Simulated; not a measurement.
# Optical response of a layer of InSe (model structure), part 2 of 2

Aim: how much light one layer of InSe (model structure) absorbs, and at which energies. The cell was made here by substitution or stacking, whether or not such a phase is known.

DFT, PBE, plane-wave PAW, default files, scalar-relativistic, independent-particle optical response without local fields.

So far: Starting point; Relaxation.

### 3. Ground state and bands

First the ground state: is it a metal or has it a gap?

This step: DFT, PBE, plane-wave PAW, default files, scalar-relativistic, ground state.

The cell differs from the one that the last finished run ended in (c 34.062 → 20.370 Å).

File input.yaml:

```yaml
crystal:
  lattice:
    - [7.0741549538, 0.0, 0.0]
    - [3.5370774769, 2.0421326334, 0.0]
    - [0.0, 0.0, 20.37]
  atoms:
    - { symbol: In, position: [0.6666666667, 0.0, 0.4306633401] }
    - { symbol: In, position: [0.6666666667, 0.0, 0.5693366599] }
    - { symbol: Se, position: [0.0, 0.0, 0.3680777748] }
    - { symbol: Se, position: [0.0, 0.0, 0.6319222252] }
kpoints:
  mp_grid: { grid: [13, 13, 1] }
  band_path:
    path:
      - [0.0, 0.0, 0.0]
      - [-0.5, -0.5, 0.0]
      - [0.0, -0.33333333, 0.0]
      - [0.0, 0.0, 0.0]
    npoints: 20
scf:
  occupations: { method: fermi_dirac, width: 0.05 }
  n_extra_bands: 8
hamiltonian:
  xc: pbe
  pseudopotentials: { kind: paw }
output:
  forces: true
  stress: true
  populations: true
  write_bands: true
  write_density: true
  write_potential: true
  elf: true
  volumetric_format: npy
```

On the command line:

```bash
> dft run input.yaml --threads 4 --pin off --max-ram 8192MiB --backend cpu --events-out ev --progress --plain --runs-dir out
```

Numbers of over 12 decimals in the logs are rounded to 6 here.

Log:

```text
[...]
Crystal: 4 atoms, lattice volume = 294.272 Å³
Basis set: ecut = 420 eV, 5733 PW (Γ), exchange–correlation on 96×60×288 points (8 copies of the dense FFT grid, shifted against one another)
Bands: 37, of which v1, the nominal top of the filled ones, is band 29 counted from 1 (28 counted from 0)
Symmetry: 12 space group operations
[...]
k-points: 21 of 169 (time reversal used)
[...]
SCF iter   1: F=—  HF=-22135.941495 eV  |F-HF|=—  |Δ(HF+E_count)|=         —  Δρ=1.41e-3  dr2=1.15e-2  ethr=1.77e-3  ⟨swp⟩=7.3  Hψ=3675  notcnv=0  defer=8
[...]
SCF iter   6: F=-22135.940335 eV  HF=-22135.940335 eV  |F-HF|=1.67e-7  |Δ(HF+E_count)|=   3.25e-6  Δρ=5.10e-6  dr2=8.79e-8  ethr=1.72e-10  ⟨swp⟩=15.4  Hψ=6629  notcnv=0
SCF 1 converged in 6 iterations: F = -22135.940335 eV  dr2 = 8.79e-8
[...]
NSCF: frozen V_eff on 61 k-points
WARN: The input density's exchange-correlation potential varies sharply where the density is thin. Do not read a vacuum level from v_tot or v_xc, or from such a field of the output density. On a cell that repeats whose density bears no net charge and no dipole along the vacuum's axis use v_es (v_loc + v_h of the components); under efield.dipole_correction with no amplitude use v_es + v_field, which holds any external [...]
SCF converged after 6 iterations
Free energy (F): -22135.940335 eV
[...]
Internal energy: -22135.940335 eV  (E = F + TS)
E sigma→0 (E₀):  -22135.940335 eV
Entropy (-TS):   -0.000000 eV (-0.000 meV/atom)
Fermi energy:    -0.173838 eV
[...]
--- Forces (eV/Å), atoms counted from 1 ---
  atom   1  In    -0.00000000     0.00000000    -0.00070604
  atom   2  In    -0.00000000     0.00000000     0.00070604
  atom   3  Se     0.00000000     0.00000000     0.00057922
  atom   4  Se     0.00000000     0.00000000    -0.00057922
  max |Σ_I F_I| component: 2.02e-18 eV/Å
--- Stress (GPa, compression-positive) ---
       -0.004987       0.000000       0.000000
        0.000000      -0.004987       0.000000
        0.000000       0.000000      -0.000691
  P = ⅓ Tr σ = -0.0036 GPa (-0.036 kbar)
--- Band table (eV; the first three rows and the last of 21) ---
  k-point 0: bands = [... 25 lower, -1.5493, -1.4770, -1.4770, -1.0261, 0.4443, 1.6621, 3.9210, 3.9210, ... 4 higher]
  k-point 1: bands = [... 25 lower, -2.1942, -1.7739, -1.6736, -0.9557, 1.1681, 2.4399, 3.1408, 4.0656, ... 4 higher]
  k-point 2: bands = [... 25 lower, -2.6159, -2.4517, -2.2620, -1.0583, 1.8400, 2.3722, 3.2505, 4.0649, ... 4 higher]
  k-point 20: bands = [... 25 lower, -2.6700, -2.2623, -2.1165, -1.2194, 1.5479, 1.5810, 3.5892, 3.7721, ... 4 higher]
--- Löwdin populations: 4 sites ---
  site symbol       q [e]
     0     In     12.7483
     1     In     12.7483
     2     Se     16.1946
     3     Se     16.1946
  spilling = 0.001967 (of n_electrons = 58.000000)
```

It took 15 s on 4 threads of Intel Xeon Platinum 8259CL at 2.50GHz (Skylake/Cascade Lake), shared host; peak memory 0.95 GiB; 44 s of CPU time.

Read-outs, printed or worked out from the files:

```
free energy                  : -22135.9403 eV
Fermi energy                 : -0.1738 eV
gap by band count            : 1.400 eV
electrons                    : 58
symmetry operations          : 12
gap on the path              : 1.399 eV
least direct gap on the path : 1.470 eV
```

There is a gap, 1.40 eV on the path, so no carriers' term is needed.

The electronic bands at the labelled points (eV, zero at the Fermi level; v1 is the highest filled band, c1 the lowest empty one):

```tsv
point	v4	v3	v2	v1	c1	c2	c3	c4
Γ	-1.38	-1.30	-1.30	-0.85	0.62	1.84	4.09	4.09
halfway	-2.50	-1.92	-1.79	-0.88	1.77	2.05	3.88	3.98
M	-2.37	-2.32	-2.19	-1.70	1.39	1.48	3.38	3.67
halfway	-2.98	-2.67	-2.13	-1.72	1.88	1.89	3.49	4.01
K	-3.52	-2.50	-2.06	-1.86	1.81	2.17	3.23	4.27
halfway	-2.43	-2.42	-2.21	-0.93	2.06	2.48	3.44	4.27
Γ	-1.38	-1.30	-1.30	-0.85	0.62	1.84	4.09	4.09
```

Electrostatic potential energy in the ca plane at fractional y = 0.000, with atoms of In and Se within 0.2 Å of it. With pseudopotentials it is smooth inside the atoms' cores, unlike the true potential.

Ten even steps from '0' (-33 eV) to '9' (5 eV), each cell a mean:
```
99999999999999999854663589999999844653799999
99999999999999999974334789999999863335899999
99999999999999999997667788899988877668999999
99999999999999999999887545788864457889999999
99999999999999999999873000478620015899999999
99999999999999999999860000167500002789999999
99999999999999999999860000167500002789999999
99999999999999999999872000378620004899999999
99999999999999999999986434788864357899999999
99999999999999999999998878899888788999999999
99999999999999999999999999999999999999999999
99999999999999999999999999999999999999999999
99999999999999999999999999999999999999999999
99999999999999999999999999999999999999999999
99999999999999999999999999999999999999999999
99999999999999999998888999999999998889999999
99999999999999999986446899999999975446899999
99999999999999999963543689999999853543799999
99999999999999999844664589999999835664699999
```
Atoms in or near the plane, at fractional coordinates: In at (0.43, 0.67), In at (0.57, 0.67), Se at (0.37, 0.00), Se at (0.63, 0.00).

ELF in the ca plane at fractional y = 0.000, with atoms of In and Se within 0.2 Å of it. It is the smooth field of the valence electrons, not physical close to the nuclei.

Ten even steps from '0' (0.00) to '9' (0.87), each cell a mean:
```
00000000000001358998447863100014786359997521
00000000000000247999888853100113688889986310
00000000000000125788887532233222368888864200
00000000000000001345653222345422224565421000
00000000000000000012222112346321122221100000
00000000000000000000122000235310012210000000
00000000000000000000122000235310002210000000
00000000000000000000122112346321122110000000
00000000000000000000112233356433322110000000
00000000000000000000011222344432211100000000
00000000000000000000000111111111110000000000
00000000000000000000000000000000000000000000
00000000000000000000000000000000000000000000
00000000000000000000000000000000000000000000
00000000000000000123333210000000123333210000
00000000000000013567776531000001356777642100
00000000000000146899888752000013678889875310
00000000000001258999668863100014787679997420
00000000000001368997226863100014785149997521
```
Atoms in or near the plane, at fractional coordinates: In at (0.43, 0.67), In at (0.57, 0.67), Se at (0.37, 0.00), Se at (0.63, 0.00).

### 4. Spectrum

The spectrum is a sum over vertical transitions between filled and empty bands at the fixed density, so many empty bands are needed.

This step: DFT, PBE, plane-wave PAW, default files, scalar-relativistic, independent-particle optical response without local fields.

input.yaml, the sections that differ from step 3:

```yaml
kpoints:
  mp_grid: { grid: [13, 13, 1] }
scf:
  occupations: { method: fixed }
output:
  optics:
    e_range: [0, 10]
    de: 0.05
    sigma: 0.1
    nscf_kmesh: { grid: [24, 24, 1] }
    bands: { spectra_wanted_up_to: 10 }
# crystal, hamiltonian: as in step 3
```

Log:

```text
[...]
Crystal: 4 atoms, lattice volume = 294.272 Å³
Basis set: ecut = 420 eV, 5733 PW (Γ)
Bands: 35, of which v1, the nominal top of the filled ones, is band 29 counted from 1 (28 counted from 0)
Symmetry: 12 space group operations
[...]
k-points: 21 of 169 (time reversal used)
[...]
SCF iter   1: F=—  HF=-22135.941273 eV  |F-HF|=—  |Δ(HF+E_count)|=         —  Δρ=1.39e-3  dr2=1.10e-2  ethr=1.77e-3  ⟨swp⟩=5.7  Hψ=2744  notcnv=0  defer=84
[...]
SCF iter   9: F=-22135.940326 eV  HF=-22135.940326 eV  |F-HF|=2.18e-11  |Δ(HF+E_count)|=  3.75e-10  Δρ=5.26e-8  dr2=9.64e-12  ethr=1.00e-12  ⟨swp⟩=11.2  Hψ=3655  notcnv=0
SCF 1 converged in 9 iterations: F = -22135.940326 eV  dr2 = 9.64e-12
[...]
output.optics: what the bands over the 63 summed would add to eps1, eps2 and the energy-loss function is held between a lower and an upper bound (9 Lanczos steps). eps1, eps2 and their loss function (loss_summed_bands) are given on every row as the summed bands alone make them. Along an axis, on a row where the two bounds hold the loss function to about 1 % of the greater of itself and 0.5 % of |1/eps|, its cell (loss_completed) is given, with the completed eps1 and eps2 that it is formed of (a cell that is left empty reads nan in the table and null in the record). The two bounds hold it so along every axis on all 201 rows up to 10.000 eV. [rest of the remark cut]
SCF converged after 9 iterations
Free energy (F): -22135.940326 eV
[...]
Internal energy: -22135.940326 eV  (E = F + TS)
E sigma→0 (E₀):  -22135.940326 eV
Fermi energy:    -0.955751 eV
[...]
--- Band table (eV; the first three rows and the last of 21) ---
  k-point 0: bands = [... 25 lower, -1.5493, -1.4770, -1.4770, -1.0261, 0.4442, 1.6621, 3.9211, 3.9211, ... 2 higher]
  k-point 1: bands = [... 25 lower, -2.1942, -1.7739, -1.6736, -0.9558, 1.1681, 2.4398, 3.1408, 4.0656, ... 2 higher]
  k-point 2: bands = [... 25 lower, -2.6159, -2.4517, -2.2620, -1.0583, 1.8400, 2.3722, 3.2505, 4.0648, ... 2 higher]
  k-point 20: bands = [... 25 lower, -2.6700, -2.2623, -2.1165, -1.2195, 1.5479, 1.5809, 3.5892, 3.7720, ... 2 higher]
```

Wall time 88 s (4 threads); peak memory 1.9 GiB.

Read-outs, printed or worked out from the files:

- static polarisability along x: 5.099 Å
- onset (0.5 % absorbance, or the direct gap if higher): 1.855 eV
- strongest absorbance peak: 4.190 eV
- peak absorbance: 24.89 %
- least direct gap on the mesh: 1.470 eV
- bands summed: 63
- spectra valid up to: 14.84 eV
- program's estimate of the k-sum error in Im epsilon: 0.76 %
- electrons in the f-sum: 20.47

The absorbance of the free sheet, E ∥ x or y has structure finer than the step of the table below, so its rows give means over 0.5 eV, whole bins alone (the curve runs from 0 to 10 eV). Peaks (eV: height): 4.20: 24.9, 5.05: 16.7, 6.10: 21.4, 8.95: 9.56.

The absorbance of the free sheet, E ∥ x or y by photon energy; means over each step:

photon energy (eV), absorbance of the free sheet, E ∥ x or y (%) and a bar:
```
      1.5        0.0 
      2.0        1.8 ##
      2.5        2.7 ###
      3.0        7.0 #########
      3.5       16.7 #####################
      4.0       23.7 ##############################
      4.5       17.2 ######################
      5.0       14.4 ##################
      5.5       13.9 ##################
      6.0       18.5 #######################
      6.5       15.5 ####################
      7.0       10.6 #############
      7.5        8.5 ###########
      8.0        8.3 ###########
      8.5        5.8 #######
      9.0        7.7 ##########
      9.5        7.6 ##########
```

The Im polarisability per area, E ∥ x or y has structure finer than the step of the table below, so its rows give means over 0.25 eV, whole bins alone (the curve runs from 0 to 10 eV). Peaks (eV: height): 3.650: 14.0, 6.100: 7.17.

Im polarisability per area, E ∥ x or y against photon energy; means over each step:

photon energy (eV), Im polarisability per area, E ∥ x or y (Å) and a bar:
```
     1.50        0.0 
     1.75        0.1 
     2.00        1.7 ####
     2.25        1.9 ####
     2.50        1.7 ####
     2.75        2.4 ######
     3.00        4.0 #########
     3.25        5.3 ############
     3.50        9.0 #####################
     3.75       13.0 ##############################
     4.00       12.4 #############################
     4.25       11.3 ##########################
     4.50        7.3 #################
     4.75        5.0 ############
     5.00        5.7 #############
     5.25        4.7 ###########
     5.50        4.5 ##########
     5.75        5.5 #############
     6.00        6.3 ##############
     6.25        5.4 ############
     6.50        4.4 ##########
     6.75        3.8 #########
     7.00        2.7 ######
     7.25        2.1 #####
     7.50        1.9 ####
     7.75        2.0 #####
     8.00        1.8 ####
     8.25        1.4 ###
     8.50        1.1 ##
     8.75        1.4 ###
     9.00        1.6 ####
     9.25        1.2 ###
     9.50        1.4 ###
     9.75        1.2 ###
```

The Re polarisability per area, E ∥ x or y by photon energy:

```tsv
photon energy (eV)	Re polarisability per area, E ∥ x or y (Å)
0.0	5.10
0.5	5.19
1.0	5.48
1.5	6.15
2.0	7.65
2.5	7.24
3.0	8.66
3.5	11.5
4.0	1.56
4.5	-2.85
5.0	-0.123
5.5	0.0642
6.0	-0.298
6.5	-2.57
7.0	-3.15
7.5	-2.31
8.0	-2.13
8.5	-1.60
9.0	-1.79
9.5	-1.48
10.0	-1.59
```

### 5. Static response with local fields

Perturbation theory gives the static response with local fields and the functional's kernel, and it needs no empty bands.

This step: DFT, PBE, plane-wave PAW, default files, scalar-relativistic, static field response by perturbation theory with local fields.

input.yaml, the sections that differ from step 4:

```yaml
crystal:
  lattice:
    - [7.0741549538, 0.0, 0.0]
    - [3.5370774769, 2.0421326334, 0.0]
    - [0.0, 0.0, 20.37]
  atoms:
    - { symbol: In, position: [0.6666666667, 0.0, 0.4306633401] }
    - { symbol: In, position: [0.6666666667, 0.0, 0.5693366599] }
    - { symbol: Se, position: [0.0, 0.0, 0.3680777748] }
    - { symbol: Se, position: [0.0, 0.0, 0.6319222252] }
  periodic: [true, true, false]
dielectric: {}
# kpoints, scf, hamiltonian: as in step 4
# output: removed
```

Log:

```text
[...]
Warning: crystal.symmetry: narrowed to the stabiliser of the run's FFT grids — unitary ops 12 → 6. A dielectric: run reduces its k-points by its symmetry operations and, unless it solves one direction alone, fills in the field directions that it does not solve by them, which is exact only for operations that map its FFT grids onto themselves: under any other, a row that it fills in would bear another direction's share of the grids' error, or an atom's Born charges a like atom's. Excluded: 6 operations. The run can therefore solve more perturbations, solve them on more k-points, or both, and cost more. [rest of the remark cut]
[...]
Crystal: 4 atoms, lattice volume = 499.108 Å³
Basis set: ecut = 420 eV, 9679 PW (Γ), exchange–correlation on 96×96×480 points (8 copies of the dense FFT grid, shifted against one another)
Bands: 35, of which v1, the nominal top of the filled ones, is band 29 counted from 1 (28 counted from 0)
Symmetry: 12 space group operations
k-points: 49 of 169 (irreducible under 2 space group operations, time reversal used)
[...]
SCF iter   1: F=—  HF=-22135.941172 eV  |F-HF|=—  |Δ(HF+E_count)|=         —  Δρ=1.07e-3  dr2=1.08e-2  ethr=1.77e-3  ⟨swp⟩=6.8  Hψ=6972  notcnv=0  defer=195
[...]
SCF iter   9: F=-22135.940337 eV  HF=-22135.940337 eV  |F-HF|=2.73e-10  |Δ(HF+E_count)|=   6.12e-9  Δρ=1.06e-7  dr2=4.41e-11  ethr=1.00e-12  ⟨swp⟩=19.7  Hψ=9881  notcnv=0
SCF 1 converged in 9 iterations: F = -22135.940337 eV  dr2 = 4.41e-11
[...]
DFPT response loops at Γ: preconditioner auto → none (the input reference at scf.mixing.eps_inf says where Resta's filter doesn't serve); β = 0.50; Broyden in place of MSR1
── the response to a field inside a basis, on 14×14×1 k-points: an SCF that follows is theirs, and a resumed run solves both again ──
Bands: 30, of which v1, the nominal top of the filled ones, is band 29 counted from 1 (28 counted from 0)
k-points: 56 of 196 (irreducible under 2 space group operations, time reversal used)
[...]
Eigensolver: Dense (56 Hₖ)
SCF iter   1: F=—  HF=-22135.908129 eV  |F-HF|=—  |Δ(HF+E_count)|=         —  Δρ=4.94e-5  dr2=4.93e-6  ethr=1.00e-1
[...]
SCF iter   4: F=-22135.908136 eV  HF=-22135.908136 eV  |F-HF|=2.46e-8  |Δ(HF+E_count)|=   8.53e-8  Δρ=1.84e-6  dr2=5.02e-8  ethr=1.59e-9
SCF 1 converged in 4 iterations: F = -22135.908136 eV  dr2 = 5.02e-8
[...]
SCF converged after 9 iterations
Free energy (F): -22135.940337 eV
[...]
Internal energy: -22135.940337 eV  (E = F + TS)
E sigma→0 (E₀):  -22135.940337 eV
Fermi energy:    -5.936040 eV
[...]
--- Band table (eV; the first three rows and the last of 49) ---
  k-point 0: bands = [... 25 lower, -6.5296, -6.4573, -6.4573, -6.0064, -4.5361, -3.3182, -1.0592 (-1.0592°), -1.0592 (-1.0592°), ... 2 higher]
  k-point 1: bands = [... 25 lower, -7.1745, -6.7542, -6.6539, -5.9360, -3.8122, -2.5405, -1.8394, -0.9146 (-0.9146°), ... 2 higher]
  k-point 2: bands = [... 25 lower, -7.5962, -7.4320, -7.2423, -6.0386, -3.1403, -2.6081, -1.7298, -0.9154 (-0.9154°), ... 2 higher]
  k-point 48: bands = [... 25 lower, -7.6414, -7.3048, -7.1386, -6.0822, -3.2654, -3.0336, -1.2964, -1.1339, ... 2 higher]
  ° read free of the cell's end (the report's vacuum.weakly_bound_levels)
--- Dielectric response (ions clamped): 3 representative field directions + reference, inside a basis on a mesh of 196 k-points (Σ response iterations 18) ---
  ε∞ (high-frequency dielectric tensor):
        2.699931     0.000000     0.000000
        0.000000     2.699931     0.000000
        0.000000     0.000000     1.210460
  α∞ (the layer's polarisability for a field applied outside it; Å, Gaussian; ε∞ is over the cell's 34.549 Å):
        4.673660     0.000000     0.000000
        0.000000     4.673660     0.000000
        0.000000     0.000000     0.578622
  Born effective charges Z* (e; rows j = field, columns β = displacement):
    site 0:
         2.44650   -0.00000   -0.00000
         0.00000    2.44650   -0.00000
         0.00000   -0.00000    0.16842
    site 1:
         2.44650   -0.00000    0.00000
         0.00000    2.44650    0.00000
        -0.00000    0.00000    0.16842
    site 2:
        -2.44650    0.00000   -0.00000
        -0.00000   -2.44650    0.00000
        -0.00000   -0.00000   -0.16842
    site 3:
        -2.44650    0.00000    0.00000
        -0.00000   -2.44650   -0.00000
         0.00000    0.00000   -0.16842
  Z* charge neutrality: 5.881e-3 e pre-enforcement
  solved inside a basis spanned on kpoints, on 14×14×1 k-points, its susceptibility summed on 14×20×1: ε∞ is read to err by 1.2e-2, Z* by 1.9e-2 e (field_mesh: kpoints solves on kpoints); Z* is corrected for what the basis lacks
```

The job ended after 4 min (4 threads; peak memory 4.2 GiB; 15 min of CPU time).

Read-outs, printed or worked out from the files:

```
static polarisability along x : 4.674 Å
```

Polarisability per area with local fields (Å):

```
4.67 0.00 0.00
0.00 4.67 0.00
0.00 0.00 0.58
```

Diagonal elements. Born, by row:

```tsv
atom	Z*xx (e)	Z*yy (e)	Z*zz (e)
In1	2.446	2.446	0.168
In2	2.446	2.446	0.168
Se3	-2.446	-2.446	-0.168
Se4	-2.446	-2.446	-0.168
```

The principal values of the polarisability per area with local fields are 0.58, 4.67 and 4.67 Å.

### 6. Outcome

```yaml
gap_on_the_path: 1.40 eV
least_direct_gap_on_the_path: 1.47 eV
static_polarisability_along_x: 5.10 Å
onset_0p5_absorbance_or_the_direct_gap_if_higher: 1.86 eV
strongest_absorbance_peak: 4.19 eV
peak_absorbance: 24.9 %
static_polarisability_along_x_static_response_with_local_fields: 4.67 Å
```

**Reading.** At this level (PBE, independent particles) the InSe sheet has a static in-plane polarisability of 5.10 Å (4.67 Å with local fields) and absorbs 2.7 % of green light at normal incidence. The gap is indirect (1.40 eV), so absorption without phonons can begin only at the direct gap of 1.47 eV. In the base run the highest peak of the absorbance is 24.9 % of normally incident light, at 4.19 eV (E ∥ x, up to 10 eV). With local fields and the functional's kernel the static response is 4.67 against 5.10 for independent particles (-8 %). In the base spectrum excitons and phonon-assisted transitions are missing, and so are local fields; PBE gaps are as a rule too small, which pulls the onset down and the polarisability up. In the base run ε includes the program's bounded estimate of what the bands above those summed add. Spin-orbit coupling is left out although heavy atoms are present. In the base run the cell is 20.4 Å high, and the in-plane polarisability is (ε − 1) times that height over 4π; a run in another cell uses its own height. Besides steps told in other documents, this task had 2 steps that the program refused or didn't finish and 1 step that ran out of time; those not told in a step above aren't shown.

[Logs are printed without paths, hosts, clocks, repeated set-up lines and the standing remarks that a program may print on its own settings, such as how far it seeks lower states.]

[Hosts, paths, dates, database ids (printed as entryN), source tags and the programs' standing remarks are cut or masked in the printed files.]
